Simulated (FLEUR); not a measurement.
# FeAgO2: parallel and opposed starts

Does FeAgO2 prefer parallel or opposed moments?

Method: PBEsol; all-electron FLAPW, Dirac cores, scalar-relativistic bands, in FLEUR MaX-R8.1.

This is a report of a sequence of runs, with most program output left out.

### 1. The structure

The structure is trigonal, space group R-3m (No. 166). The conventional cell has a = 3.039 Å, b = 3.039 Å, c = 18.590 Å, α = 90.00°, β = 90.00°, γ = 120.00°. Nearest to Fe lie 6 O at 2.04 Å. Ag has 2 O at 2.07 Å nearest. O has 3 Fe at 2.04 Å and 1 Ag at 2.07 Å nearest. Farther neighbours and most contacts between anions are not listed.

As a file:

```cif
data_structure
_symmetry_space_group_name_H-M 'P 1'
_symmetry_Int_Tables_number 1
_cell_length_a 6.4403
_cell_length_b 6.4403
_cell_length_c 6.4403
_cell_angle_alpha 27.295
_cell_angle_beta 27.295
_cell_angle_gamma 27.295
_cell_volume 49.57
loop_
_atom_site_label
_atom_site_type_symbol
_atom_site_fract_x
_atom_site_fract_y
_atom_site_fract_z
_atom_site_occupancy
Fe1 Fe 0.50000 0.50000 0.50000 1
Ag2 Ag 0.00000 0.00000 0.00000 1
O3 O 0.11120 0.11120 0.11120 1
O4 O 0.88880 0.88880 0.88880 1
```

### 2. Start 1: ferro +

The parallel start is the test of whether parallel moments hold.

inpgen writes inp.xml from crystal.txt; cutoffs, mixing, functional, smearing and local orbitals are then set in the file. The k list default-1 (kpts.xml, not shown) is a Γ-centred 8×8×8 mesh; where the ranks do not divide the number of points, some are split in two of half the weight.

inp.xml reads:

```
<?xml version="1.0" encoding="UTF-8" standalone="no"?>
<fleurInput fleurInputVersion="0.39">
   <comment>
      FeAgO2
   </comment>
   <calculationSetup>
      <cutoffs Kmax="4.4" Gmax="13.2" GmaxXC="13.2" numbands="0"/>
      <scfLoop itmax="130" minDistance="0.00002" maxIterBroyd="15" imix="Anderson" alpha="0.05" precondParam="0.0" spinf="2.0" sdNocoIR="T"/>
      <coreElectrons ctail="T" frcor="F" kcrel="0" coretail_lmax="0"/>
      <xcFunctional name="PBEs" relativisticCorrections="F"/>
      <magnetism jspins="2"/>
      <soc l_soc="F" theta="0.0" phi="0.0" spav="F"/>
      <expertModes spex="0" secvar="F"/>
      <geometryOptimization l_f="F" forcealpha="1.0" forcemix="BFGS" epsdisp="0.00001" epsforce="0.00001"/>
      <ldaU l_linMix="F" mixParam="0.05" spinf="1.0"/>
   </calculationSetup>
   <cell>
      <bzIntegration valenceElectrons="45.0" mode="hist" fermiSmearingEnergy="0.00293995">
         <kPointListSelection listName="default-1"/>
         <xi:include xmlns:xi="http://www.w3.org/2001/XInclude" href="kpts.xml"> </xi:include>
      </bzIntegration>
      <xi:include xmlns:xi="http://www.w3.org/2001/XInclude" href="sym.xml"> </xi:include>
      <bulkLattice scale="1.0">
         <bravaisMatrix>
            <row-1>    2.8715333326170325     1.6578805425142364    11.7100028855009892</row-1>
            <row-2>   -2.8715333326170325     1.6578805425142364    11.7100028855009892</row-2>
            <row-3>    0.0000000000000000    -3.3157610851985480    11.7100028854820923</row-3>
         </bravaisMatrix>
      </bulkLattice>
   </cell>
   <atomSpecies>
      <species name="Iron (Fe) 4.001" element="Fe" atomicNumber="26">
         <mtSphere radius="2.4" gridPoints="793" logIncrement="0.015"/>
         <atomicCutoffs lmax="10" lnonsphr="8"/>
         <electronConfig flipSpins="F">
            <coreConfig>(1s1/2) (2s1/2) (2p1/2) (2p3/2)</coreConfig>
            <valenceConfig>(3s1/2) (3p1/2) (3p3/2) (4s1/2) (3d3/2) (3d5/2)</valenceConfig>
            <stateOccupation state="(3d3/2)" spinUp="2.0" spinDown="0.4"/>
            <stateOccupation state="(3d5/2)" spinUp="3.0" spinDown="0.6"/>
         </electronConfig>
         <energyParameters s="4" p="4" d="3" f="4"/>
         <lo type="SCLO" l="0" n="3" eDeriv="0"/>
         <lo type="SCLO" l="1" n="3" eDeriv="0"/>
      </species>
      <species name="Silver (Ag)" element="Ag" atomicNumber="47">
         <mtSphere radius="2.45" gridPoints="811" logIncrement="0.016"/>
         <atomicCutoffs lmax="10" lnonsphr="8"/>
         <electronConfig flipSpins="F">
            <coreConfig>(1s1/2) (2s1/2) (2p1/2) (2p3/2) (3s1/2) (3p1/2) (3p3/2) (4s1/2) (3d3/2) (3d5/2)</coreConfig>
            <valenceConfig>(4p1/2) (4p3/2) (5s1/2) (4d3/2) (4d5/2)</valenceConfig>
            <stateOccupation state="(5s1/2)" spinUp="0.500000" spinDown="0.500000"/>
         </electronConfig>
         <energyParameters s="5" p="5" d="4" f="4"/>
         <lo type="SCLO" l="1" n="4" eDeriv="0"/>
      </species>
      <species name="Oxygen (O)" element="O" atomicNumber="8">
         <mtSphere radius="1.35" gridPoints="447" logIncrement="0.023"/>
         <atomicCutoffs lmax="6" lnonsphr="4"/>
         <electronConfig flipSpins="F">
            <coreConfig>(1s1/2)</coreConfig>
            <valenceConfig>(2s1/2) (2p1/2) (2p3/2)</valenceConfig>
            <stateOccupation state="(2p1/2)" spinUp="0.666667" spinDown="0.666667"/>
            <stateOccupation state="(2p3/2)" spinUp="1.333333" spinDown="1.333333"/>
         </electronConfig>
         <energyParameters s="2" p="2" d="3" f="4"/>
      </species>
   </atomSpecies>
   <atomGroups>
      <atomGroup species="Iron (Fe) 4.001">
         <relPos label="                   1">1.000/2.000 1.000/2.000 1.000/2.000</relPos>
         <force calculate="T" relaxXYZ="TTT"/>
      </atomGroup>
      <atomGroup species="Silver (Ag)">
         <relPos label="                   2">.0000000000 .0000000000 .0000000000</relPos>
         <force calculate="T" relaxXYZ="TTT"/>
      </atomGroup>
      <atomGroup species="Oxygen (O)">
         <relPos label="                   3">.1112000000 .1112000000 .1112000000</relPos>
         <relPos label="                   4">-.1112000000 -.1112000000 -.1112000000</relPos>
         <force calculate="T" relaxXYZ="TTT"/>
      </atomGroup>
   </atomGroups>
   <output dos="F" band="F" slice="F">
      <bandDOS minEnergy="-.5*Htr" maxEnergy="0.5*Htr" sigma="0.015" storeEVData="T"/>
      <plotting iplot="0" polar="F">
         <plot TwoD="T" vec1="  1.0  0.0  0.0" vec2="  0.0  1.0  0.0" vec3="  0.0  0.0  1.0" zero="  0.0  0.0  0.0" file="plot"/>
      </plotting>
      <moessbauerParams electricFieldGradient="F" isomerShift="F" coreHyperfine="F" valenceHyperfine="F"/>
   </output>
</fleurInput>
```

crystal.txt reads:

```
FeAgO2
&input film=F cartesian=F /
1.51954999999  0.87731260151  6.19666666670
-1.51954999999  0.87731260151  6.19666666670
0.00000000000  -1.75462520311  6.19666666669
1.8897261246
1.0 1.0 1.0

4
26 0.50000000000  0.50000000000  0.50000000000 : 4.001
47 0.00000000000  0.00000000000  0.00000000000
8 0.11120000000  0.11120000000  0.11120000000
8 0.88880000000  0.88880000000  0.88880000000

&kpt div1=8 div2=8 div3=8 gamma=T /
```

Launch:

```
$ OMP_NUM_THREADS=1 inpgen -f crystal.txt > inpgen.log  # inp.xml is then edited as shown
$ OMP_NUM_THREADS=1 mpirun -n 4 fleur_MPI > fleur.log
```

Run time: 1.8 min. Hardware: 4 MPI ranks of Intel Xeon 6975P-C (Granite Rapids), shared host; peak memory 0.39 GiB.

Spin moment in the muffin-tin sphere by atom:

```
atom  spin moment in the muffin-tin sphere (μB)
 Fe1                                       3.76
 Ag2                                       0.07
  O3                                       0.20
  O4                                       0.20
```

Numbers from this step:

- free energy: -183306.9026 eV
- program's band gap on this mesh (in a metal only a level spacing): 0.001563 eV
- magnetization: 4.398 μB
- final state: ferromagnetic

After 34 cycles the largest moment stands at 3.76 μB.

### 3. Run 2 (antiferro q=(1/2,1/2,1/2) +-)

An opposed order shows whether neighbours prefer unlike signs.

This order needs a doubled cell of 8 atoms. The mesh is halved along the doubled vector, so that both cells sample the same points. The k list default-1 (kpts.xml, not shown) is a Γ-centred 4×8×8 mesh.

Edit inp.xml of step 2 so:

```diff
@@ -17,3 +17,3 @@
    <cell>
-      <bzIntegration valenceElectrons="45.0" mode="hist" fermiSmearingEnergy="0.00293995">
+      <bzIntegration valenceElectrons="90.0" mode="hist" fermiSmearingEnergy="0.00293995">
          <kPointListSelection listName="default-1"/>
@@ -24,5 +24,5 @@
          <bravaisMatrix>
-            <row-1>    2.8715333326170325     1.6578805425142364    11.7100028855009892</row-1>
-            <row-2>   -2.8715333326170325     1.6578805425142364    11.7100028855009892</row-2>
-            <row-3>    0.0000000000000000    -3.3157610851985480    11.7100028854820923</row-3>
+            <row-1>    5.7430666652529618     3.3157610850095756    23.4200057710208789</row-1>
+            <row-2>    0.0000000000188973     3.3157610850095756    23.4200057710208789</row-2>
+            <row-3>    2.8715333326359298    -1.6578805427032091    23.4200057709830851</row-3>
          </bravaisMatrix>
@@ -39,2 +39,15 @@
             <stateOccupation state="(3d5/2)" spinUp="3.0" spinDown="0.6"/>
+         </electronConfig>
+         <energyParameters s="4" p="4" d="3" f="4"/>
+         <lo type="SCLO" l="0" n="3" eDeriv="0"/>
+         <lo type="SCLO" l="1" n="3" eDeriv="0"/>
+      </species>
+      <species name="Iron (Fe) -4.001" element="Fe" atomicNumber="26">
+         <mtSphere radius="2.4" gridPoints="793" logIncrement="0.015"/>
+         <atomicCutoffs lmax="10" lnonsphr="8"/>
+         <electronConfig flipSpins="F">
+            <coreConfig>(1s1/2) (2s1/2) (2p1/2) (2p3/2)</coreConfig>
+            <valenceConfig>(3s1/2) (3p1/2) (3p3/2) (4s1/2) (3d3/2) (3d5/2)</valenceConfig>
+            <stateOccupation state="(3d3/2)" spinUp="0.4" spinDown="2.0"/>
+            <stateOccupation state="(3d5/2)" spinUp="0.6" spinDown="3.0"/>
          </electronConfig>
@@ -72,4 +85,9 @@
       </atomGroup>
+      <atomGroup species="Iron (Fe) -4.001">
+         <relPos label="                   2">.0000000000 1.000/2.000 1.000/2.000</relPos>
+         <force calculate="T" relaxXYZ="TTT"/>
+      </atomGroup>
       <atomGroup species="Silver (Ag)">
-         <relPos label="                   2">.0000000000 .0000000000 .0000000000</relPos>
+         <relPos label="                   3">-1.000/4.000 .0000000000 .0000000000</relPos>
+         <relPos label="                   4">1.000/4.000 .0000000000 .0000000000</relPos>
          <force calculate="T" relaxXYZ="TTT"/>
@@ -77,4 +95,9 @@
       <atomGroup species="Oxygen (O)">
-         <relPos label="                   3">.1112000000 .1112000000 .1112000000</relPos>
-         <relPos label="                   4">-.1112000000 -.1112000000 -.1112000000</relPos>
+         <relPos label="                   5">-.3056000000 .1112000000 .1112000000</relPos>
+         <relPos label="                   7">.3056000000 -.1112000000 -.1112000000</relPos>
+         <force calculate="T" relaxXYZ="TTT"/>
+      </atomGroup>
+      <atomGroup species="Oxygen (O)">
+         <relPos label="                   6">.1944000000 .1112000000 .1112000000</relPos>
+         <relPos label="                   8">-.1944000000 -.1112000000 -.1112000000</relPos>
          <force calculate="T" relaxXYZ="TTT"/>
```

crystal.txt reads:

```
FeAgO2
&input film=F cartesian=F /
3.03909999999  1.75462520301  12.39333333341
0.00000000001  1.75462520301  12.39333333341
1.51955000000  -0.87731260161  12.39333333339
1.8897261246
1.0 1.0 1.0

8
26 0.75000000000  0.50000000000  0.50000000000 : 4.001
26 0.25000000000  0.50000000000  0.50000000000 : -4.001
47 0.00000000000  0.00000000000  0.00000000000
47 0.50000000000  0.00000000000  0.00000000000
8 0.94440000000  0.11120000000  0.11120000000
8 0.44440000000  0.11120000000  0.11120000000
8 0.55560000000  0.88880000000  0.88880000000
8 0.05560000000  0.88880000000  0.88880000000

&kpt div1=4 div2=8 div3=8 gamma=T /
```

Wall time 12 min (4 MPI ranks); peak memory 1.2 GiB.

The run was cut off at its time limit.

After 21 cycles the density distance stands at 0.055 me/bohr³, still falling.

### 4. Run 3 (antiferro q=(0,0,1/2) +-)

Another pattern of signs weighs the neighbour shells otherwise.

This order needs a doubled cell of 8 atoms. The mesh is halved along the doubled vector, so that both cells sample the same points. The k list default-1 (kpts.xml, not shown) is a Γ-centred 8×8×4 mesh.

Edit inp.xml of step 3 so:

```diff
@@ -24,5 +24,5 @@
          <bravaisMatrix>
-            <row-1>    5.7430666652529618     3.3157610850095756    23.4200057710208789</row-1>
-            <row-2>    0.0000000000188973     3.3157610850095756    23.4200057710208789</row-2>
-            <row-3>    2.8715333326359298    -1.6578805427032091    23.4200057709830851</row-3>
+            <row-1>    2.8715333326359298     1.6578805424953391    11.7100028855009892</row-1>
+            <row-2>   -2.8715333326359298     1.6578805424953391    11.7100028855009892</row-2>
+            <row-3>    0.0000000000000000    -6.6315221703593012    23.4200057710019784</row-3>
          </bravaisMatrix>
@@ -82,3 +82,3 @@
       <atomGroup species="Iron (Fe) 4.001">
-         <relPos label="                   1">1.000/2.000 1.000/2.000 1.000/2.000</relPos>
+         <relPos label="                   1">1.000/2.000 1.000/2.000 .0000000000</relPos>
          <force calculate="T" relaxXYZ="TTT"/>
@@ -86,3 +86,3 @@
       <atomGroup species="Iron (Fe) -4.001">
-         <relPos label="                   2">.0000000000 1.000/2.000 1.000/2.000</relPos>
+         <relPos label="                   2">1.000/2.000 1.000/2.000 1.000/2.000</relPos>
          <force calculate="T" relaxXYZ="TTT"/>
@@ -90,4 +90,4 @@
       <atomGroup species="Silver (Ag)">
-         <relPos label="                   3">-1.000/4.000 .0000000000 .0000000000</relPos>
-         <relPos label="                   4">1.000/4.000 .0000000000 .0000000000</relPos>
+         <relPos label="                   3">.0000000000 .0000000000 -1.000/4.000</relPos>
+         <relPos label="                   4">.0000000000 .0000000000 1.000/4.000</relPos>
          <force calculate="T" relaxXYZ="TTT"/>
@@ -95,4 +95,4 @@
       <atomGroup species="Oxygen (O)">
-         <relPos label="                   5">-.3056000000 .1112000000 .1112000000</relPos>
-         <relPos label="                   7">.3056000000 -.1112000000 -.1112000000</relPos>
+         <relPos label="                   5">.1112000000 .1112000000 -.1944000000</relPos>
+         <relPos label="                   7">-.1112000000 -.1112000000 .1944000000</relPos>
          <force calculate="T" relaxXYZ="TTT"/>
@@ -100,4 +100,4 @@
       <atomGroup species="Oxygen (O)">
-         <relPos label="                   6">.1944000000 .1112000000 .1112000000</relPos>
-         <relPos label="                   8">-.1944000000 -.1112000000 -.1112000000</relPos>
+         <relPos label="                   6">.1112000000 .1112000000 .3056000000</relPos>
+         <relPos label="                   8">-.1112000000 -.1112000000 -.3056000000</relPos>
          <force calculate="T" relaxXYZ="TTT"/>
```

crystal.txt reads:

```
FeAgO2
&input film=F cartesian=F /
1.51955000000  0.87731260150  6.19666666670
-1.51955000000  0.87731260150  6.19666666670
0.00000000000  -3.50925040620  12.39333333340
1.8897261246
1.0 1.0 1.0

8
26 0.50000000000  0.50000000000  0.25000000000 : 4.001
26 0.50000000000  0.50000000000  0.75000000000 : -4.001
47 0.00000000000  0.00000000000  0.00000000000
47 0.00000000000  0.00000000000  0.50000000000
8 0.11120000000  0.11120000000  0.05560000000
8 0.11120000000  0.11120000000  0.55560000000
8 0.88880000000  0.88880000000  0.44440000000
8 0.88880000000  0.88880000000  0.94440000000

&kpt div1=8 div2=8 div3=4 gamma=T /
```

It took 9.5 min on 4 MPI ranks; peak memory 0.88 GiB; 38 min of CPU time.

Spin moment in the muffin-tin sphere by atom:

```
atom  spin moment in the muffin-tin sphere (μB)
 Fe1                                       3.74
 Fe2                                      -3.74
 Ag3                                       0.00
 Ag4                                       0.00
  O5                                       0.06
  O6                                      -0.06
  O7                                       0.06
  O8                                      -0.06
```

This step gave:

```
free energy                                                       : -366614.0355 eV
program's band gap on this mesh (in a metal only a level spacing) : 0.01985 eV
magnetization                                                     : 0 μB
final state                                                       : antiferromagnetic
```

It lies 115 meV a seeded atom under the first start, and its largest moment is 3.74 μB against 3.76 μB.

[end of part 1 of 2]

[Logs and program files are shortened in this print: banners, set-up blocks, solver, clock and traceback lines can be left out without a mark of their own.]

[Logs are printed without paths, hosts, clocks, repeated set-up lines and the standing remarks that a program may print on its own settings, such as how far it seeks lower states.]

[Hosts, paths, dates, database ids (printed as entryN), source tags and the programs' standing remarks are cut or masked in the printed files.]

[Where a cell is said to come from a database of computed structures, the database is the Materials Project.]
